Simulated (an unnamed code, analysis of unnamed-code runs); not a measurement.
# The complex V_B-V_N in BN (P6_3/mmc) at charge 0

Wanted: the geometry of V_B-V_N at charge 0 in BN (P6_3/mmc), and the states that it brings. We take a cell of 128 host atoms with 1 B and 1 N taken out.

Main program and level: unnamed code; plane-wave PAW DFT, PBEsol; relaxation and single points of a defect supercell.

## (1) Starting point

The cell holds 126 atoms: 63 B and 63 N. Cell: a = 10.016 Å, b = 10.016 Å, c = 13.322 Å, α = 90.0°, β = 90.0°, γ = 120.0°. It derives from BN (space group P6_3/mmc). Nearest the centre at fractional (0.375, 0.500, 0.375): N82 at 1.91 Å, B10 at 1.91 Å, B42 at 1.91 Å, N50 at 1.91 Å, B18 at 2.61 Å, N74 at 2.61 Å, N12 at 2.61 Å, B80 at 2.61 Å.

The host's dielectric constants go in as inputs: (4.79, 4.79, 2.73) for the electrons alone, (6.56, 6.56, 3.17) with the ions, from a response run on this crystal (DFPT, PBEsol) at that run's own cell.

The cell's shortest repeat is 10.0 Å.

## (2) Relaxation, PBEsol

Random displacements of about 0.05 Å break the site symmetry at the start, so that the relaxation can reach a distorted minimum if there is one. Forces are taken at the zone centre alone.

File q0.relax_smeared/input.yaml:

```yaml
crystal:
  lattice:
    - [2.504, 0.0, 0.0]
    - [-1.252, 2.168528, 0.0]
    - [0.0, 0.0, 6.661]
  atoms:
    - { symbol: B, position: [0.33333333, 0.66666667, 0.25] }
    - { symbol: B, position: [0.66666667, 0.33333333, 0.75] }
    - { symbol: "N", position: [0.66666667, 0.33333333, 0.25] }
    - { symbol: "N", position: [0.33333333, 0.66666667, 0.75] }
  supercell: [4, 4, 2]
  defects: [{ vacancy: 49 }, { vacancy: 43 }]
basis:
  ecutwfc: 420
  xc_grid: 2
hamiltonian:
  xc: pbesol
kpoints:
  mp_grid: { grid: [1, 1, 1] }
scf:
  occupations: { method: fermi_dirac, width: 0.01 }
  max_iter: 100
output:
  forces: true
  charged_corrections:
    epsilon: [4.79, 4.79, 2.73]
    static_epsilon: [6.56, 6.56, 3.17]
    defect_position: [0.375, 0.5, 0.375]
relax:
  f_tol: 0.01
  max_steps: 80
  random_displacement: { amplitude: 0.05, seed: 8737 }
checkpoint:
  write: "../q0.relax_smeared.run"
  compress: false
  write_wavefunctions: true
  write_every: 100000
```

Launch:

```bash
$ dft run input.yaml --threads 4 --pin off --max-ram 14131MiB --backend cpu --events-out ev --progress --plain --runs-dir out
```

Numbers of over 12 decimals in the logs are rounded to 6 here.

What it wrote:

```text
[... repeated set-up lines and file paths are left out, and long positions are rounded to six places ...]
Engine: dft, aarch64-unknown-linux-gnu
Pseudopotentials: kind: paw
Pseudopotential: B, paw, valence charge 3, recommended cutoff 420 eV (normal), B.paw
Pseudopotential: N, paw, valence charge 5, recommended cutoff 420 eV (normal), N.paw
Functional definition: PBEsol
  exchange = pbesol_x
  correlation = pbesol_c
Crystal: 126 atoms, lattice volume = 1157.414 Å³
Basis set: ecut = 420 eV, 22641 PW (Γ), exchange–correlation on 144×144×180 points (8 copies of the dense FFT grid, shifted against one another)
Bands: 378, of which v1, the nominal top of the filled ones, is band 252 counted from 1 (251 counted from 0)
Symmetry: 1 space group operations
k-points: 1
Non-local potential: B, projectors of the file, l = 0: 2, l = 1: 2, l = 2: 1
Non-local potential: N, projectors of the file, l = 0: 2, l = 1: 2, l = 2: 1
PAW form: soft (Blöchl's): semilocal exchange-correlation on the pseudo side does not see the compensation charge
PAW frozen core: B, regenerated for the run's functional, and the local potential with it (the file was generated under x = pbe(κ = 0.804, μ = 0.219515), c = pbe(β = 0.066725))
PAW frozen core: N, regenerated for the run's functional, and the local potential with it (the file was generated under x = pbe(κ = 0.804, μ = 0.219515), c = pbe(β = 0.066725))
PAW one-centre angular grid: B, 110 points (default); XC on 64 Gauss nodes
PAW one-centre angular grid: N, 110 points (default); XC on 64 Gauss nodes
Initial density: superposition of atomic densities (neutral atoms: chi_scale 0, normalization atom), corrected by the library's trained network
Initial wavefunctions: pseudopotential atomic-orbital guess
Functional: x = pbesol(κ = 0.804, μ = 0.123457), c = pbesol(β = 0.046)
SCF iter   1: F=—  HF=-33612.109688 eV  |F-HF|=—  |Δ(HF+E_count)|=         —  Δρ=1.29e-2  dr2=2.75e0  ethr=1.77e-3  ⟨swp⟩=7.0  Hψ=1907  notcnv=0  defer=48
preconditioner: auto → Resta (q_TF=auto, 2.375 Å⁻¹)  ε∞=3.6  [insulator: Δε(μ)=1.086 eV  Ē_g=15.343 eV  σ=0.010 eV  W_gap=1.00  n_scr=250 (ndim 8)  ℏωp=24.5 eV  f_vac=0.025  D(μ)=0.00/eV (n_scr^D=0)  ε∞_Penn≈3.6]
SCF iter   2: F=—  HF=-33611.578179 eV  |F-HF|=—  |Δ(HF+E_count)|=   5.32e-1  Δρ=1.92e-2  dr2=8.37e0  ethr=5.46e-4  ⟨swp⟩=3.0  Hψ=630  notcnv=0  defer=118  recentre
SCF iter   3: F=—  HF=-33611.812071 eV  |F-HF|=—  |Δ(HF+E_count)|=   2.34e-1  Δρ=9.13e-3  dr2=1.65e0  ethr=5.46e-4  ⟨swp⟩=2.0  Hψ=453  notcnv=0  defer=118
SCF iter   4: F=—  HF=-33611.551182 eV  |F-HF|=—  |Δ(HF+E_count)|=   2.61e-1  Δρ=5.70e-3  dr2=7.28e-1  ethr=3.28e-4  ⟨swp⟩=2.0  Hψ=498  notcnv=0  defer=121
SCF iter   5: F=—  HF=-33611.514504 eV  |F-HF|=—  |Δ(HF+E_count)|=   3.67e-2  Δρ=5.97e-3  dr2=7.42e-1  ethr=1.44e-4  ⟨swp⟩=3.0  Hψ=454  notcnv=0  defer=121
SCF iter   6: F=—  HF=-33611.435934 eV  |F-HF|=—  |Δ(HF+E_count)|=   7.86e-2  Δρ=3.37e-3  dr2=2.64e-1  ethr=1.44e-4  ⟨swp⟩=3.0  Hψ=452  notcnv=0  defer=121
SCF iter   7: F=—  HF=-33611.513494 eV  |F-HF|=—  |Δ(HF+E_count)|=   7.76e-2  Δρ=2.10e-2  dr2=1.11e1  ethr=5.25e-5  ⟨swp⟩=2.0  Hψ=438  notcnv=0  defer=121  recentre
SCF iter   8: F=—  HF=-33611.443394 eV  |F-HF|=—  |Δ(HF+E_count)|=   7.01e-2  Δρ=3.34e-3  dr2=2.71e-1  ethr=5.25e-5  ⟨swp⟩=2.0  Hψ=333  notcnv=0  defer=121
SCF iter   9: F=—  HF=-33611.425015 eV  |F-HF|=—  |Δ(HF+E_count)|=   1.84e-2  Δρ=2.24e-3  dr2=1.27e-1  ethr=5.25e-5  ⟨swp⟩=2.0  Hψ=259  notcnv=0  defer=121
SCF iter  10: F=—  HF=-33611.419574 eV  |F-HF|=—  |Δ(HF+E_count)|=   5.44e-3  Δρ=1.55e-3  dr2=5.95e-2  ethr=2.52e-5  ⟨swp⟩=1.0  Hψ=435  notcnv=0  defer=121
SCF iter  11: F=—  HF=-33611.418691 eV  |F-HF|=—  |Δ(HF+E_count)|=   8.84e-4  Δρ=2.48e-3  dr2=1.53e-1  ethr=1.18e-5  ⟨swp⟩=2.0  Hψ=451  notcnv=0  defer=121  recentre
SCF iter  12: F=—  HF=-33611.417040 eV  |F-HF|=—  |Δ(HF+E_count)|=   1.65e-3  Δρ=7.73e-4  dr2=1.37e-2  ethr=1.18e-5  ⟨swp⟩=2.0  Hψ=258  notcnv=0  defer=121
SCF iter  13: F=—  HF=-33611.416916 eV  |F-HF|=—  |Δ(HF+E_count)|=   1.24e-4  Δρ=5.59e-4  dr2=7.83e-3  ethr=2.72e-6  ⟨swp⟩=2.0  Hψ=258  notcnv=0  defer=121
SCF iter  14: F=—  HF=-33611.416748 eV  |F-HF|=—  |Δ(HF+E_count)|=   1.68e-4  Δρ=1.29e-4  dr2=2.16e-4  ethr=1.55e-6  ⟨swp⟩=1.0  Hψ=257  notcnv=0  defer=121
SCF iter  15: F=—  HF=-33611.416643 eV  |F-HF|=—  |Δ(HF+E_count)|=   1.06e-4  Δρ=1.35e-4  dr2=4.57e-4  ethr=4.29e-8  ⟨swp⟩=2.0  Hψ=447  notcnv=0  defer=121
SCF iter  16: F=—  HF=-33611.416640 eV  |F-HF|=—  |Δ(HF+E_count)|=   2.95e-6  Δρ=1.11e-4  dr2=3.01e-4  ethr=4.29e-8  ⟨swp⟩=2.0  Hψ=258  notcnv=0  defer=121
SCF iter  17: F=—  HF=-33611.416636 eV  |F-HF|=—  |Δ(HF+E_count)|=   4.21e-6  Δρ=5.46e-5  dr2=7.24e-5  ethr=4.29e-8  ⟨swp⟩=1.0  Hψ=257  notcnv=0  defer=121
SCF iter  18: F=—  HF=-33611.416634 eV  |F-HF|=—  |Δ(HF+E_count)|=   1.24e-6  Δρ=1.37e-5  dr2=4.56e-6  ethr=1.44e-8  ⟨swp⟩=1.0  Hψ=257  notcnv=0  defer=121
SCF iter  19: F=-33611.416634 eV  HF=-33611.416634 eV  |F-HF|=4.04e-7  |Δ(HF+E_count)|=   6.97e-8  Δρ=4.48e-6  dr2=4.68e-7  ethr=4.96e-10  ⟨swp⟩=3.0  Hψ=635  notcnv=0
SCF 1 converged in 19 iterations: F = -33611.416634 eV  dr2 = 4.68e-7
  greatest PAW one-centre occupation: 0.806 electrons in one spin orbital (limit 2), on the N atom at site 11 (counted from 0), in its partial waves of l = 0
relax step   1: F+E_penalty+E_count = -33611.41663391 eV  Δ(F+E_penalty+E_count) = +0.000e0 eV  max|allowed force component| = 4.240e0 eV/Å  Δτ_max = 0.0000 Å  (19 SCF iters, dr2 threshold 2.50e-6 eV, accepted)
[... the SCF cycles and remarks between the steps are left out from here to the last step ...]
relax step   2: F+E_penalty+E_count = -33615.86987170 eV  Δ(F+E_penalty+E_count) = -4.453e0 eV  max|allowed force component| = 1.956e0 eV/Å  Δτ_max = 0.1614 Å  (11 SCF iters, dr2 threshold 1.00e-4 eV, accepted)
relax step   3: F+E_penalty+E_count = -33617.37412215 eV  Δ(F+E_penalty+E_count) = -1.504e0 eV  max|allowed force component| = 1.029e0 eV/Å  Δτ_max = 0.1861 Å  (8 SCF iters, dr2 threshold 1.00e-4 eV, accepted)
relax step   4: F+E_penalty+E_count = -33617.49747270 eV  Δ(F+E_penalty+E_count) = -1.234e-1 eV  max|allowed force component| = 9.669e-1 eV/Å  Δτ_max = 0.1921 Å  (7 SCF iters, dr2 threshold 1.00e-4 eV, accepted)
relax step   5: F+E_penalty+E_count = -33617.59676939 eV  Δ(F+E_penalty+E_count) = -9.930e-2 eV  max|allowed force component| = 2.588e-1 eV/Å  Δτ_max = 0.0767 Å  (7 SCF iters, dr2 threshold 1.00e-4 eV, accepted)
relax step   6: F+E_penalty+E_count = -33617.60954452 eV  Δ(F+E_penalty+E_count) = -1.278e-2 eV  max|allowed force component| = 1.972e-1 eV/Å  Δτ_max = 0.0491 Å  (8 SCF iters, dr2 threshold 4.80e-6 eV, accepted)
relax step   7: F+E_penalty+E_count = -33617.61328302 eV  Δ(F+E_penalty+E_count) = -3.738e-3 eV  max|allowed force component| = 9.652e-2 eV/Å  Δτ_max = 0.0202 Å  (7 SCF iters, dr2 threshold 2.79e-6 eV, accepted)
relax step   8: F+E_penalty+E_count = -33617.61384081 eV  Δ(F+E_penalty+E_count) = -5.578e-4 eV  max|allowed force component| = 6.153e-3 eV/Å  Δτ_max = 0.0030 Å  (6 SCF iters, dr2 threshold 2.23e-6 eV, accepted)
iter 1 solved again at ethr=7.96e-11 eV; its pass at ethr=3.10e-3 eV (dr2=4.01e-7 eV) is discarded
SCF iter   1: F=—  HF=-33617.613899 eV  |F-HF|=—  |Δ(HF+E_count)|=         —  Δρ=4.76e-6  dr2=4.01e-7  ethr=7.96e-11  ⟨swp⟩=1.0  Hψ=1050  notcnv=0  defer=121
SCF iter   2: F=—  HF=-33617.613841 eV  |F-HF|=—  |Δ(HF+E_count)|=   5.78e-5  Δρ=3.01e-6  dr2=2.01e-7  ethr=7.95e-11  ⟨swp⟩=2.0  Hψ=509  notcnv=0  defer=121
SCF iter   3: F=—  HF=-33617.613841 eV  |F-HF|=—  |Δ(HF+E_count)|=   2.74e-8  Δρ=4.91e-6  dr2=3.90e-7  ethr=3.98e-11  ⟨swp⟩=2.0  Hψ=483  notcnv=0  defer=121
SCF iter   4: F=-33617.613841 eV  HF=-33617.613841 eV  |F-HF|=1.84e-8  |Δ(HF+E_count)|=   4.12e-8  Δρ=1.30e-6  dr2=2.44e-8  ethr=1.98e-11  ⟨swp⟩=2.0  Hψ=1078  notcnv=0
SCF 9 converged in 4 iterations: F = -33617.613841 eV  dr2 = 2.44e-8
relax step   9: F+E_penalty+E_count = -33617.61384090 eV  Δ(F+E_penalty+E_count) = -9.293e-8 eV  max|allowed force component| = 6.070e-3 eV/Å  Δτ_max = 0.0000 Å  (4 SCF iters, accepted)
NSCF: frozen V_eff on 1 k-points
the band table was solved once a step of the walk had ended and its energy, with any forces and stress, was formed, with the checks that follow a solve (1732 applications of the Hamiltonian). They found nothing against the state; [...]
SCF converged after 4 iterations
Free energy (F): -33617.613841 eV
Harris-Foulkes:  -33617.613841 eV  (|F-HF|=1.84e-8)
Internal energy: -33617.613841 eV  (E = F + TS)
E sigma→0 (E₀):  -33617.613841 eV
Fermi energy:    4.559420 eV
--- Per-component energies (eV) ---
  E_band       = -1313.650895
  E_kinetic    = 11484.052741
  E_local      = -22165.563566  (includes V_loc(G=0)·N_el)
  E_nonlocal   = 3648.897797
  E_hartree    = 7154.197709
  E_xc         = -5735.056663
  E_vxc        = -7146.012790  (∫ρ·V_xc dr)
  E_paw        = -12529.047564  (= ΣΔE_a)
  E_vpaw       = -1443.427464  (= ΣTr[D̂ρ^β])
  E_aug_tail   = 0.006171  (compensation charges beyond the density's cutoff)
  E_ewald      = -15477.797480
  E_core_change = 2.697015  (= ΣΔE_core)
  E_smearing   = -0.000000  (= −TS)
  E_closure    = 0.000000  (closes the sum)
  Σ components = -33617.613841   (vs F -33617.613841, Δ=0.00e0)
--- Forces (eV/Å), atoms counted from 1 ---
  atom   1  B      0.00066074    -0.00056489     0.00069578
  atom   2  B      0.00011577     0.00305944    -0.00022176
  [... 7 atoms left out ...]
  atom  10  B     -0.00079872     0.00076530     0.00002526
  [... 1 atom left out ...]
  atom  12  N     -0.00239839    -0.00242512    -0.00041980
  [... 5 atoms left out ...]
  atom  18  B      0.00043221     0.00211343     0.00027924
  [... 17 atoms left out ...]
  atom  36  N      0.00246067     0.00092768     0.00021017
  [... 5 atoms left out ...]
  atom  42  B      0.00280372     0.00193245     0.00024396
  [... 7 atoms left out ...]
  atom  50  N     -0.00109562    -0.00496301     0.00055879
  [... 5 atoms left out ...]
  atom  56  B     -0.00227118     0.00243227     0.00068291
  [... 17 atoms left out ...]
  atom  74  N      0.00201209    -0.00285835     0.00008109
  [... 5 atoms left out ...]
  atom  80  B     -0.00134918     0.00238868     0.00023050
  [... 1 atom left out ...]
  atom  82  N      0.00128105    -0.00281935    -0.00074005
  [... 44 atoms left out ...]
  max |Σ_I F_I| component: 1.44e-4 eV/Å
--- Band table (eV) ---
  k-point 0: bands = ["-13.2519", "-13.1196", "-13.1022", "-12.9600", [... 370 left out ...] "16.1252", "16.1292", "16.2016", "16.2027"]
--- Relaxed structure (9 steps of the walk, 9 accepted, 0 SCFs on fresh bases) ---
  F+E_penalty+E_count = -33617.61384090 eV   max|allowed force component| = 6.070e-3 eV/Å
  atoms:
    - { symbol: B, position: [0.083400, 0.166996, 0.126273] }
    - { symbol: B, position: [0.161823, 0.073767, 0.375176] }
    [... 7 atoms left out ...]
    - { symbol: B, position: [0.185660, 0.327117, 0.375178] }
    [... 1 atom left out ...]
    - { symbol: N, position: [0.099414, 0.414382, 0.375179] }
    [... 5 atoms left out ...]
    - { symbol: B, position: [0.181021, 0.580391, 0.375162] }
    [... 17 atoms left out ...]
    - { symbol: N, position: [0.327868, 0.162387, 0.375171] }
    [... 5 atoms left out ...]
    - { symbol: B, position: [0.391325, 0.327110, 0.375167] }
    [... 7 atoms left out ...]
    - { symbol: N, position: [0.346818, 0.678485, 0.375137] }
    [... 5 atoms left out ...]
    - { symbol: B, position: [0.424779, 0.840149, 0.375153] }
    [... 17 atoms left out ...]
    - { symbol: N, position: [0.564844, 0.414379, 0.375164] }
    [... 5 atoms left out ...]
    - { symbol: B, position: [0.649251, 0.580387, 0.375167] }
    [... 1 atom left out ...]
    - { symbol: N, position: [0.581551, 0.678485, 0.375193] }
    [... 44 atoms left out ...]
```

Run time: 1.8 min. Hardware: 4 threads of Arm Neoverse V2, shared host; peak memory 1.6 GiB; 6.8 min of CPU time.

Step by step:

| step | energy less that of the first step (eV) | largest force component (eV/Å) |
| --- | --- | --- |
| 1 | 0.0000 | 4.2404 |
| 2 | -4.4532 | 1.9558 |
| 3 | -5.9575 | 1.0286 |
| 4 | -6.0808 | 0.9669 |
| 5 | -6.1801 | 0.2588 |
| 6 | -6.1929 | 0.1972 |
| 7 | -6.1966 | 0.0965 |
| 8 | -6.1972 | 0.0062 |
| 9 | -6.1972 | 0.0061 |

The atoms that moved most (Å, from the sites as typed, ahead of the random displacement, the mean shift of all atoms taken out):

| atom | dx | dy | dz | length |
| --- | --- | --- | --- | --- |
| B10 | 0.222 | -0.057 | 0.000 | 0.229 |
| B42 | -0.222 | -0.057 | 0.000 | 0.229 |
| N12 | 0.173 | -0.023 | 0.000 | 0.175 |
| N74 | -0.173 | -0.023 | 0.000 | 0.174 |
| B18 | 0.159 | -0.029 | 0.000 | 0.162 |
| B80 | -0.159 | -0.029 | 0.000 | 0.161 |
| N50 | 0.077 | 0.099 | -0.001 | 0.125 |
| N82 | -0.076 | 0.099 | 0.000 | 0.125 |

The largest force component ends at 0.0061 eV/Å, within the tolerance of 0.01 eV/Å. The energy fell by 6.20 eV, counted from the randomly displaced start.

The atoms nearest to the centre after the run:

| atom | distance (Å) |
| --- | --- |
| B42 | 1.819 |
| B10 | 1.820 |
| N82 | 1.944 |
| N50 | 1.944 |
| N74 | 2.446 |
| B80 | 2.446 |
| N12 | 2.447 |
| B18 | 2.447 |

(Continued in part 2 of 2.)

[Logs are printed without paths, hosts, clocks, repeated set-up lines and the standing remarks that a program may print on its own settings, such as how far it seeks lower states.]

[Hosts, paths, dates, database ids (printed as entryN), source tags and the programs' standing remarks are cut or masked in the printed files.]

[A defect's name tells the site on which it was built; relaxed atoms can leave that site.]

[For some hosts the program warned that the k-mesh of the response run may be too coarse for force constants and the static dielectric constant; such warnings are not shown here.]
